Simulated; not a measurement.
**ZnS (F-43m): Br_S, q = −1**

How does the lattice of ZnS (F-43m) respond to Br_S at charge −1, and which states lie at the filling edge? The model is a cell of 54 host atoms with 1 S taken out and 1 Br put in.

Calculated with an electronic-structure code; plane-wave PAW DFT, r2SCAN; relaxation and single points of a defect supercell at fixed charge in a uniform background.

## 1. The starting structure

The cell holds 54 atoms: 27 Zn, 26 S and 1 Br. Cell: a = 11.435 Å, b = 11.435 Å, c = 11.435 Å, α = 60.0°, β = 60.0°, γ = 60.0°. It derives from ZnS (space group F-43m). Nearest the centre at fractional (0.250, 0.583, 0.583): Br10 at 0.00 Å, Zn35 at 2.33 Å, Zn17 at 2.33 Å, Zn29 at 2.33 Å, Zn33 at 2.33 Å, S16 at 3.81 Å, S12 at 3.81 Å, S52 at 3.81 Å. The cell carries charge −1.

Known beforehand: the electronic dielectric constant, 6.09, and the static one, 9.21, computed on the host (DFPT, PBEsol, on the r2SCAN cell), and a cell off the functional's own equilibrium shifts the ionic part.

The cell's shortest repeat is 11.4 Å.

Spin is on, and the cell's moment is fixed at 2 μB.

## 2. Geometry, r2SCAN

Random displacements of about 0.05 Å break the site symmetry at the start, so that the relaxation can reach a distorted minimum if there is one. Forces are taken at one point at (¼, ¼, ¼). The cell holds 1 electron more than the neutral one, with a uniform background that keeps it neutral on the whole. The moment is locked at 2 μB to get this spin state; other moments, where tried, are runs of their own.

qm1_M2.relax/input.yaml reads:

```yaml
crystal:
  lattice:
    - [0.0, 8.08548368, 8.08548368]
    - [8.08548368, 0.0, 8.08548368]
    - [8.08548368, 8.08548368, 0.0]
  atoms:
    - { symbol: Zn, position: [0.0, 0.0, 0.0] }
    - { symbol: S, position: [0.25, 0.25, 0.25] }
    - { symbol: Zn, position: [0.0, 0.0, 0.33333333] }
    - { symbol: S, position: [0.25, 0.25, 0.58333333] }
    - { symbol: Zn, position: [0.0, 0.0, 0.66666667] }
    - { symbol: S, position: [0.25, 0.25, 0.91666667] }
    - { symbol: Zn, position: [0.0, 0.33333333, 0.0] }
    - { symbol: S, position: [0.25, 0.58333333, 0.25] }
    - { symbol: Zn, position: [0.0, 0.33333333, 0.33333333] }
    - { symbol: Br, position: [0.25, 0.58333333, 0.58333333] }
    - { symbol: Zn, position: [0.0, 0.33333333, 0.66666667] }
    - { symbol: S, position: [0.25, 0.58333333, 0.91666667] }
    - { symbol: Zn, position: [0.0, 0.66666667, 0.0] }
    - { symbol: S, position: [0.25, 0.91666667, 0.25] }
    - { symbol: Zn, position: [0.0, 0.66666667, 0.33333333] }
    - { symbol: S, position: [0.25, 0.91666667, 0.58333333] }
    - { symbol: Zn, position: [0.0, 0.66666667, 0.66666667] }
    - { symbol: S, position: [0.25, 0.91666667, 0.91666667] }
    - { symbol: Zn, position: [0.33333333, 0.0, 0.0] }
    - { symbol: S, position: [0.58333333, 0.25, 0.25] }
    - { symbol: Zn, position: [0.33333333, 0.0, 0.33333333] }
    - { symbol: S, position: [0.58333333, 0.25, 0.58333333] }
    - { symbol: Zn, position: [0.33333333, 0.0, 0.66666667] }
    - { symbol: S, position: [0.58333333, 0.25, 0.91666667] }
    - { symbol: Zn, position: [0.33333333, 0.33333333, 0.0] }
    - { symbol: S, position: [0.58333333, 0.58333333, 0.25] }
    - { symbol: Zn, position: [0.33333333, 0.33333333, 0.33333333] }
    - { symbol: S, position: [0.58333333, 0.58333333, 0.58333333] }
    - { symbol: Zn, position: [0.33333333, 0.33333333, 0.66666667] }
    - { symbol: S, position: [0.58333333, 0.58333333, 0.91666667] }
    - { symbol: Zn, position: [0.33333333, 0.66666667, 0.0] }
    - { symbol: S, position: [0.58333333, 0.91666667, 0.25] }
    - { symbol: Zn, position: [0.33333333, 0.66666667, 0.33333333] }
    - { symbol: S, position: [0.58333333, 0.91666667, 0.58333333] }
    - { symbol: Zn, position: [0.33333333, 0.66666667, 0.66666667] }
    - { symbol: S, position: [0.58333333, 0.91666667, 0.91666667] }
    - { symbol: Zn, position: [0.66666667, 0.0, 0.0] }
    - { symbol: S, position: [0.91666667, 0.25, 0.25] }
    - { symbol: Zn, position: [0.66666667, 0.0, 0.33333333] }
    - { symbol: S, position: [0.91666667, 0.25, 0.58333333] }
    - { symbol: Zn, position: [0.66666667, 0.0, 0.66666667] }
    - { symbol: S, position: [0.91666667, 0.25, 0.91666667] }
    - { symbol: Zn, position: [0.66666667, 0.33333333, 0.0] }
    - { symbol: S, position: [0.91666667, 0.58333333, 0.25] }
    - { symbol: Zn, position: [0.66666667, 0.33333333, 0.33333333] }
    - { symbol: S, position: [0.91666667, 0.58333333, 0.58333333] }
    - { symbol: Zn, position: [0.66666667, 0.33333333, 0.66666667] }
    - { symbol: S, position: [0.91666667, 0.58333333, 0.91666667] }
    - { symbol: Zn, position: [0.66666667, 0.66666667, 0.0] }
    - { symbol: S, position: [0.91666667, 0.91666667, 0.25] }
    - { symbol: Zn, position: [0.66666667, 0.66666667, 0.33333333] }
    - { symbol: S, position: [0.91666667, 0.91666667, 0.58333333] }
    - { symbol: Zn, position: [0.66666667, 0.66666667, 0.66666667] }
    - { symbol: S, position: [0.91666667, 0.91666667, 0.91666667] }
  host:
    repeats: [3, 3, 3]
    atoms:
      - { symbol: Zn, position: [0.0, 0.0, 0.0] }
      - { symbol: S, position: [0.75, 0.75, 0.75] }
total_charge: -1
basis:
  ecutwfc: 500
  xc_grid: 2
hamiltonian:
  xc: r2scan
  pseudopotentials: { kind: paw, paw: { folder: soft_1 } }
kpoints:
  mp_grid: { grid: [1, 1, 1], shift: [0.25, 0.25, 0.25] }
magnetization:
  spin_polarized: true
  initial_magnetization: 2
  spin_locking: { lock_magnetization: hard }
scf:
  occupations: { method: fixed }
  max_iter: 60
output:
  forces: true
  charged_corrections:
    epsilon: 6.09
    static_epsilon: 9.21
    defect_position: [0.25, 0.583333, 0.583333]
relax:
  f_tol: 0.02
  max_steps: 80
  random_displacement: { amplitude: 0.05, seed: 3109 }
checkpoint:
  write: "../qm1_M2.relax.run"
  compress: false
  write_wavefunctions: true
  write_every: 100000
```

Command:

```console
dft run input.yaml --threads 4 --pin off --max-ram 15073MiB --backend cpu --events-out ev --progress --plain --runs-dir out
```

Numbers of over 12 decimals in the logs are rounded to 6 here.

What it wrote:

```text
[... repeated set-up lines and file paths are left out, and long positions are rounded to six places ...]
Warning: This run holds its total moment fixed (magnetization.spin_locking.lock_magnetization: hard) and mixes its density by anderson or broyden (scf.mixing.algorithm, typed or taken by auto). [...]
Engine: dft, aarch64-unknown-linux-gnu
Pseudopotentials: kind: paw
Pseudopotential: Zn, paw, valence charge 12, recommended cutoff 500 eV (meta_gga), soft_1/Zn.paw
Pseudopotential: S, paw, valence charge 6, recommended cutoff 500 eV (meta_gga), soft_1/S.paw
Pseudopotential: Br, paw, valence charge 7, recommended cutoff 500 eV (meta_gga), soft_1/Br.paw
Functional definition: r2SCAN
  parameter k0 = 0.174
  parameter k1 = 0.065
  parameter a1 = 4.9479
  exchange = r2scan_x(k0 = k0, k1 = k1, a1 = a1)
  correlation = r2scan_c
Crystal: 54 atoms, lattice volume = 1057.178 Å³
Basis set: ecut = 500 eV, 26813 PW (Γ), exchange–correlation on 180×180×180 points (8 copies of the dense FFT grid, shifted against one another)
Bands: 299, of which v1, the nominal top of the filled ones, is band 244 counted from 1 (243 counted from 0)
Symmetry: 1 space group operations
k-points: 1
Non-local potential: Zn, projectors of the file, l = 0: 2, l = 1: 2, l = 2: 3, l = 3: 1
Non-local potential: S, projectors of the file, l = 0: 2, l = 1: 2, l = 2: 1
Non-local potential: Br, projectors of the file, l = 0: 2, l = 1: 2, l = 2: 2
PAW form: soft (Blöchl's): semilocal exchange-correlation on the pseudo side does not see the compensation charge
PAW frozen core: Zn, regenerated for the run's functional (the file was generated under x = pbe(κ = 0.804, μ = 0.219515), c = pbe(β = 0.066725))
PAW frozen core: S, regenerated for the run's functional (the file was generated under x = pbe(κ = 0.804, μ = 0.219515), c = pbe(β = 0.066725))
PAW frozen core: Br, regenerated for the run's functional (the file was generated under x = pbe(κ = 0.804, μ = 0.219515), c = pbe(β = 0.066725))
PAW one-centre angular grid: Zn, 590 points (default); XC on 160 Gauss nodes
PAW one-centre angular grid: S, 302 points (default); XC on 160 Gauss nodes
PAW one-centre angular grid: Br, 302 points (default); XC on 160 Gauss nodes
Initial density: superposition of atomic densities (chi_scale 0.1, normalization cell, long waves kept (reshape's long-wave potential 0.13 eV rms))
Starting moments: Σ|m| = 2 μB on 54 of 54 sites
Initial wavefunctions: pseudopotential atomic-orbital guess
Functional: x = r2scan, c = r2scan; τ floored in thin density (d = 2e-4 eV/Å³)
SCF iter   1: F=—  HF=-116177.267153 eV  |F-HF|=—  |Δ(HF+E_count)|=         —  Δρ=2.57e-2 (↑2.17e-2 ↓2.57e-2)  dr2=2.10e1  dr2_τ=1.20e-1  dr2_m=6.48e-2  M=2.000 μB ∫|m|=2.000 μB  β_m=1.20  ethr=3.10e-3  ⟨swp⟩=5.0  Hψ=2194  notcnv=0  defer=100
preconditioner: auto → Resta (q_TF=auto, 2.398 Å⁻¹)  ε∞=5.5  [insulator: Δε(μ)=0.158 eV  Ē_g=11.926 eV  n_scr=258 (ndim 8)  ℏωp=25.2 eV  f_vac=0.000  ε∞_Penn≈5.5]
spin=Collinear: Resta preconditioning applied to the charge; magnetization (m = ρ↑ − ρ↓) channel mixes plain (no charge-response kernel on spin).
SCF iter   2: F=—  HF=-116175.546689 eV  |F-HF|=—  |Δ(HF+E_count)|=    1.72e0  Δρ=1.46e-2 (↑1.46e-2 ↓1.44e-2)  dr2=9.51e0  dr2_τ=1.21e-2  dr2_m=1.44e-3  M=2.000 μB ∫|m|=2.054 μB  β_m=1.20  ethr=3.10e-3  ⟨swp⟩=3.0  Hψ=1098  notcnv=0  defer=103  κ⁻¹=1.0e0(r=1)
SCF iter   3: F=—  HF=-116174.592870 eV  |F-HF|=—  |Δ(HF+E_count)|=   9.54e-1  Δρ=5.11e-3 (↑5.11e-3 ↓4.95e-3)  dr2=1.07e0  dr2_τ=4.53e-3  dr2_m=7.85e-3  M=2.000 μB ∫|m|=2.127 μB  β_m=1.20  ethr=1.95e-3  ⟨swp⟩=4.0  Hψ=1673  notcnv=0  defer=106  κ⁻¹=4.8e-2(r=2)
SCF iter   4: F=—  HF=-116174.555429 eV  |F-HF|=—  |Δ(HF+E_count)|=   3.74e-2  Δρ=2.80e-3 (↑2.67e-3 ↓2.80e-3)  dr2=2.84e-1  dr2_τ=1.49e-3  dr2_m=1.87e-3  M=2.000 μB ∫|m|=2.140 μB  β_m=1.20  ethr=2.19e-4  ⟨swp⟩=4.0  Hψ=1061  notcnv=0  defer=106  κ⁻¹=1.3e-2(r=3)
SCF iter   5: F=—  HF=-116174.592734 eV  |F-HF|=—  |Δ(HF+E_count)|=   3.73e-2  Δρ=1.47e-3 (↑1.47e-3 ↓1.43e-3)  dr2=8.75e-2  dr2_τ=3.38e-4  dr2_m=8.60e-4  M=2.000 μB ∫|m|=2.134 μB  β_m=1.20  ethr=5.81e-5  ⟨swp⟩=3.0  Hψ=996  notcnv=0  defer=106  κ⁻¹=4.6e-3(r=4)
SCF iter   6: F=—  HF=-116174.609047 eV  |F-HF|=—  |Δ(HF+E_count)|=   1.63e-2  Δρ=5.62e-4 (↑5.11e-4 ↓5.62e-4)  dr2=8.16e-3  dr2_τ=8.38e-5  dr2_m=1.70e-4  M=2.000 μB ∫|m|=2.138 μB  β_m=1.20  ethr=1.79e-5  ⟨swp⟩=3.5  Hψ=998  notcnv=0  defer=106  κ⁻¹=5.9e-4(r=5)
SCF iter   7: F=—  HF=-116174.610877 eV  |F-HF|=—  |Δ(HF+E_count)|=   1.83e-3  Δρ=3.75e-4 (↑3.75e-4 ↓3.71e-4)  dr2=4.08e-3  dr2_τ=4.40e-5  dr2_m=1.11e-5  M=2.000 μB ∫|m|=2.139 μB  β_m=1.20  ethr=1.67e-6  ⟨swp⟩=2.0  Hψ=875  notcnv=0  defer=106  κ⁻¹=7.3e-5(r=6)
SCF iter   8: F=—  HF=-116174.611543 eV  |F-HF|=—  |Δ(HF+E_count)|=   6.66e-4  Δρ=1.15e-4 (↑1.15e-4 ↓1.07e-4)  dr2=4.01e-4  dr2_τ=3.84e-6  dr2_m=7.76e-6  M=2.000 μB ∫|m|=2.139 μB  β_m=1.20  ethr=8.36e-7  ⟨swp⟩=2.0  Hψ=994  notcnv=0  defer=106  κ⁻¹=2.1e-5(r=7)
SCF iter   9: F=—  HF=-116174.611919 eV  |F-HF|=—  |Δ(HF+E_count)|=   3.75e-4  Δρ=7.55e-5 (↑7.28e-5 ↓7.55e-5)  dr2=1.57e-4  dr2_τ=7.54e-7  dr2_m=1.15e-6  M=2.000 μB ∫|m|=2.138 μB  β_m=1.20  ethr=8.21e-8  ⟨swp⟩=2.0  Hψ=990  notcnv=0  defer=106  κ⁻¹=3.6e-6(r=8)
SCF iter  10: F=—  HF=-116174.611979 eV  |F-HF|=—  |Δ(HF+E_count)|=   6.07e-5  Δρ=4.19e-5 (↑4.19e-5 ↓4.11e-5)  dr2=5.23e-5  dr2_τ=3.01e-7  dr2_m=1.10e-6  M=2.000 μB ∫|m|=2.137 μB  β_m=1.20  ethr=3.23e-8  ⟨swp⟩=3.0  Hψ=1014  notcnv=0  defer=106  κ⁻¹=1.9e-6(r=8)
SCF iter  11: F=—  HF=-116174.611971 eV  |F-HF|=—  |Δ(HF+E_count)|=   8.07e-6  Δρ=1.32e-5 (↑1.32e-5 ↓1.24e-5)  dr2=5.82e-6  dr2_τ=4.85e-8  dr2_m=8.12e-8  M=2.000 μB ∫|m|=2.137 μB  β_m=1.20  ethr=2.05e-9  ⟨swp⟩=3.0  Hψ=2293  notcnv=0  κ⁻¹=4.5e-6(r=8)
SCF iter  12: F=-116174.611971 eV  HF=-116174.611968 eV  |F-HF|=3.03e-6  |Δ(HF+E_count)|=   3.58e-6  Δρ=8.49e-6 (↑8.49e-6 ↓8.40e-6)  dr2=1.42e-6  dr2_τ=1.46e-8  dr2_m=1.43e-8  M=2.000 μB ∫|m|=2.137 μB  ethr=1.19e-9  ⟨swp⟩=3.5  Hψ=1584  notcnv=0
SCF 1 converged in 12 iterations: F = -116174.611971 eV  dr2 = 1.42e-6
  greatest PAW one-centre occupation: 0.984 electrons in one spin orbital (limit 2), on the Zn atom at site 34 (counted from 0), in its partial waves of l = 2
relax step   1: F+E_penalty+E_count = -116174.61197067 eV  Δ(F+E_penalty+E_count) = +0.000e0 eV  max|allowed force component| = 1.536e0 eV/Å  Δτ_max = 0.0000 Å  (12 SCF iters, dr2 threshold 1.00e-5 eV, accepted)
[... the SCF cycles and remarks between the steps are left out from here to the last step ...]
[...]
relax step  12: F+E_penalty+E_count = -116176.19564373 eV  Δ(F+E_penalty+E_count) = -2.757e-3 eV  max|allowed force component| = 6.068e-2 eV/Å  Δτ_max = 0.0332 Å  (9 SCF iters, dr2 threshold 6.10e-7 eV, accepted)
relax step  13: F+E_penalty+E_count = -116176.19953696 eV  Δ(F+E_penalty+E_count) = -3.893e-3 eV  max|allowed force component| = 1.603e-2 eV/Å  Δτ_max = 0.0199 Å  (7 SCF iters, dr2 threshold 2.66e-6 eV, accepted)
iter 1 solved again at ethr=1.62e-10 eV; its pass at ethr=3.10e-3 eV (dr2=7.91e-7 eV) is discarded
SCF iter   1: F=—  HF=-116176.199537 eV  |F-HF|=—  |Δ(HF+E_count)|=         —  Δρ=4.65e-6 (↑4.65e-6 ↓4.55e-6)  dr2=7.91e-7  dr2_τ=5.37e-9  dr2_m=3.25e-9  M=2.000 μB ∫|m|=2.120 μB  β_m=1.20  ethr=1.62e-10  ⟨swp⟩=1.0  Hψ=1522  notcnv=0  defer=98
SCF iter   2: F=—  HF=-116176.199537 eV  |F-HF|=—  |Δ(HF+E_count)|=   1.93e-7  Δρ=3.46e-6 (↑3.46e-6 ↓3.46e-6)  dr2=4.84e-7  dr2_τ=2.87e-9  dr2_m=1.27e-10  M=2.000 μB ∫|m|=2.120 μB  β_m=1.20  ethr=1.62e-10  ⟨swp⟩=1.5  Hψ=502  notcnv=0  defer=98  κ⁻¹=1.0e0(r=1)
SCF iter   3: F=—  HF=-116176.199537 eV  |F-HF|=—  |Δ(HF+E_count)|=   3.43e-7  Δρ=1.07e-6 (↑1.00e-6 ↓1.07e-6)  dr2=5.60e-8  dr2_τ=2.29e-10  dr2_m=1.35e-9  M=2.000 μB ∫|m|=2.120 μB  β_m=1.20  ethr=2.05e-11  ⟨swp⟩=3.0  Hψ=2182  notcnv=0  κ⁻¹=1.7e-2(r=2)
SCF iter   4: F=-116176.199537 eV  HF=-116176.199537 eV  |F-HF|=2.31e-9  |Δ(HF+E_count)|=   4.53e-9  Δρ=7.85e-7 (↑7.85e-7 ↓7.62e-7)  dr2=3.39e-8  dr2_τ=9.06e-11  dr2_m=5.86e-11  M=2.000 μB ∫|m|=2.120 μB  ethr=1.15e-11  ⟨swp⟩=3.0  Hψ=1296  notcnv=0
SCF 14 converged in 4 iterations: F = -116176.199537 eV  dr2 = 3.39e-8
relax step  14: F+E_penalty+E_count = -116176.19953723 eV  Δ(F+E_penalty+E_count) = -2.653e-7 eV  max|allowed force component| = 1.607e-2 eV/Å  Δτ_max = 0.0000 Å  (4 SCF iters, accepted)
NSCF: frozen V_eff on 1 k-points
the band table was solved once a step of the walk had ended and its energy, with any forces and stress, was formed, with the checks that follow a solve (2628 applications of the Hamiltonian). They found nothing against the state; [...]
iter 1 solved again at ethr=6.92e-12 eV; its pass at ethr=3.10e-3 eV (dr2=3.38e-8 eV) is discarded
SCF iter   1: F=—  HF=-116176.199537 eV  |F-HF|=—  |Δ(HF+E_count)|=         —  Δρ=7.86e-7 (↑7.86e-7 ↓7.62e-7)  dr2=3.38e-8  dr2_τ=9.05e-11  dr2_m=5.90e-11  M=2.000 μB ∫|m|=2.120 μB  β_m=1.20  ethr=6.92e-12  ⟨swp⟩=1.0  Hψ=1660  notcnv=0
SCF iter   2: F=-116176.199537 eV  HF=-116176.199537 eV  |F-HF|=4.37e-11  |Δ(HF+E_count)|=  2.47e-10  Δρ=5.97e-7 (↑5.93e-7 ↓5.97e-7)  dr2=2.15e-8  dr2_τ=5.05e-11  dr2_m=3.33e-12  M=2.000 μB ∫|m|=2.120 μB  ethr=6.92e-12  ⟨swp⟩=2.0  Hψ=1094  notcnv=0
SCF 15 converged in 2 iterations: F = -116176.199537 eV  dr2 = 2.15e-8
NSCF: frozen V_eff on 1 k-points
the band table was solved once a step of the walk had ended and its energy, with any forces and stress, was formed, with the checks that follow a solve (1816 applications of the Hamiltonian). They found nothing against the state; [...]
SCF converged after 2 iterations
Stability not checked: this state was not tested for a lower state beside it, because the mixer in use, unlike msr1, does not test its closes by its own steps (another_mixer; see scf.mixing.algorithm and scf.lower_state_search)
Magnetization: 2.0000 μB (245.0000 up, 243.0000 down)
Absolute magnetization: 2.1537 μB (∫|ρ↑−ρ↓|, with the PAW one-centre terms)
Spin contamination: 0.0040 ħ² per cell (⟨S²⟩ above its minimum at these occupations)
Per-site moments (μB) at R_I (Å): [(0.00727548, 0.959235), (0.013383, 0.957998), (0.011440, 0.956423), [... 51 left out ...]
Free energy (F): -116176.199537 eV
Harris-Foulkes:  -116176.199537 eV  (|F-HF|=4.37e-11)
Internal energy: -116176.199537 eV  (E = F + TS)
E sigma→0 (E₀):  -116176.199537 eV
Fermi energy:    8.784064 (↑ 8.862819, ↓ 5.579120) eV
--- Per-component energies (eV) ---
  E_band       = -13.307881
  E_kinetic    = 6857.467800
  E_local      = -61598.277426  (includes V_loc(G=0)·N_el)
  E_nonlocal   = 23265.467589
  E_hartree    = 23584.560592
  E_xc         = -4269.971896
  E_vxc        = -3842.526272  (∫ρ·V_xc dr)
  E_paw        = -70122.514986  (= ΣΔE_a)
  E_vpaw       = -12051.202130  (= ΣTr[D̂ρ^β])
  E_aug_tail   = 0.001890  (compensation charges beyond the density's cutoff)
  E_vtau       = 186.639688  (kinetic-family band-sum trace: ∫τ·v_τ [+ j·A + Jᵃ·Aᵃ] dr)
  E_ewald      = -33884.990318
  E_core_change = -7.942783  (= ΣΔE_core)
  E_smearing   = -0.000000  (= −TS)
  E_closure    = -0.000000  (closes the sum)
  E_deformation_potential = -11.958133  (in the stress; not in F)
  Σ components = -116176.199537   (vs F -116176.199537, Δ=0.00e0)
--- Forces (eV/Å), atoms counted from 1 ---
  atom   1  Zn     0.00207105     0.00206376     0.00125071
  atom   2  S     -0.00601829     0.00777120     0.00327375
  [... 7 atoms left out ...]
  atom  10  Br     0.00218466    -0.00025099     0.00280938
  [... 1 atom left out ...]
  atom  12  S      0.00617191     0.01036347     0.00458607
  [... 3 atoms left out ...]
  atom  16  S      0.00930237     0.00161888     0.00879416
  atom  17  Zn    -0.00438859    -0.00410893    -0.00332617
  [... 10 atoms left out ...]
  atom  28  S      0.00366718     0.01313443     0.00423164
  atom  29  Zn    -0.00550182    -0.00170789    -0.00473659
  [... 3 atoms left out ...]
  atom  33  Zn    -0.00200214    -0.00494269    -0.00423765
  [... 1 atom left out ...]
  atom  35  Zn     0.00357791     0.00392041     0.00226396
  [... 12 atoms left out ...]
  atom  48  S     -0.00339764    -0.00811030    -0.00648718
  [... 3 atoms left out ...]
  atom  52  S     -0.00874042    -0.00271963    -0.00836700
  [... 2 atoms left out ...]
  max |Σ_I F_I| component: 9.54e-4 eV/Å
--- Charged-cell corrections in eV (Makov–Payne, q = -1.000 e, ε = 9.210) ---
  F (periodic)     = -116176.199537  (uncorrected; the corrections below are reported, never added to it)
  E_corr1          = +0.221642  (monopole, q²α_M/2εL)
  F Makov-Payne    = -116175.977895  (F + E_corr1; no measured alignment; for a localised charge, not one spread in a band: unchecked)
  no potential alignment in this run, which stands beside a crystal: run the host's input off dft write-host-input, and read the two finished runs by dft place-levels (neither reads a slab, a wire or a sheet, whose cell leaves a vacuum)
--- Band table (eV) ---
  k-point 0 ↑: bands = ["-9.7969", "-8.0356", "-7.6630", "-7.4934", [... 291 left out ...] "12.8713", "12.9366", "12.9370", "12.9591"]
  k-point 0 ↓: bands = ["-9.7749", "-8.0005", "-7.6280", "-7.4602", [... 291 left out ...] "12.9479", "12.9872", "12.9877", "13.0276"]
--- Relaxed structure (14 steps of the walk, 13 accepted, 0 SCFs on fresh bases) ---
  F+E_penalty+E_count = -116176.19953723 eV   max|allowed force component| = 1.607e-2 eV/Å
  atoms:
    - { symbol: Zn, position: [-0.000688, -1.1602698566181668e-6, -0.000553] }
    - { symbol: S, position: [0.249568, 0.249821, 0.249132] }
    [... 7 atoms left out ...]
    - { symbol: Br, position: [0.254134, 0.587044, 0.586541] }
    [... 1 atom left out ...]
    - { symbol: S, position: [0.244637, 0.577681, 0.926035] }
    [... 3 atoms left out ...]
    - { symbol: S, position: [0.244609, 0.926591, 0.576973] }
    - { symbol: Zn, position: [-0.019964, 0.672448, 0.671892] }
    [... 10 atoms left out ...]
    - { symbol: S, position: [0.593658, 0.577673, 0.576998] }
    - { symbol: Zn, position: [0.339444, 0.313057, 0.671829] }
    [... 3 atoms left out ...]
    - { symbol: Zn, position: [0.339512, 0.672454, 0.312431] }
    [... 1 atom left out ...]
    - { symbol: Zn, position: [0.372548, 0.705541, 0.704894] }
    [... 12 atoms left out ...]
    - { symbol: S, position: [0.916602, 0.582397, 0.917570] }
    [... 3 atoms left out ...]
    - { symbol: S, position: [0.916507, 0.918153, 0.581859] }
    [... 2 atoms left out ...]
```

Elapsed: 16 min, on 4 threads of Arm Neoverse V1, shared host; peak memory 5 GiB.

[end of part 1 of 2]

[Logs are printed without paths, hosts, clocks, repeated set-up lines and the standing remarks that a program may print on its own settings, such as how far it seeks lower states.]

[Hosts, paths, dates, database ids (printed as entryN), source tags and the programs' standing remarks are cut or masked in the printed files.]

[A defect's name tells the site on which it was built; relaxed atoms can leave that site.]

[For some hosts the program warned that the k-mesh of the response run may be too coarse for force constants and the static dielectric constant; such warnings are not shown here.]
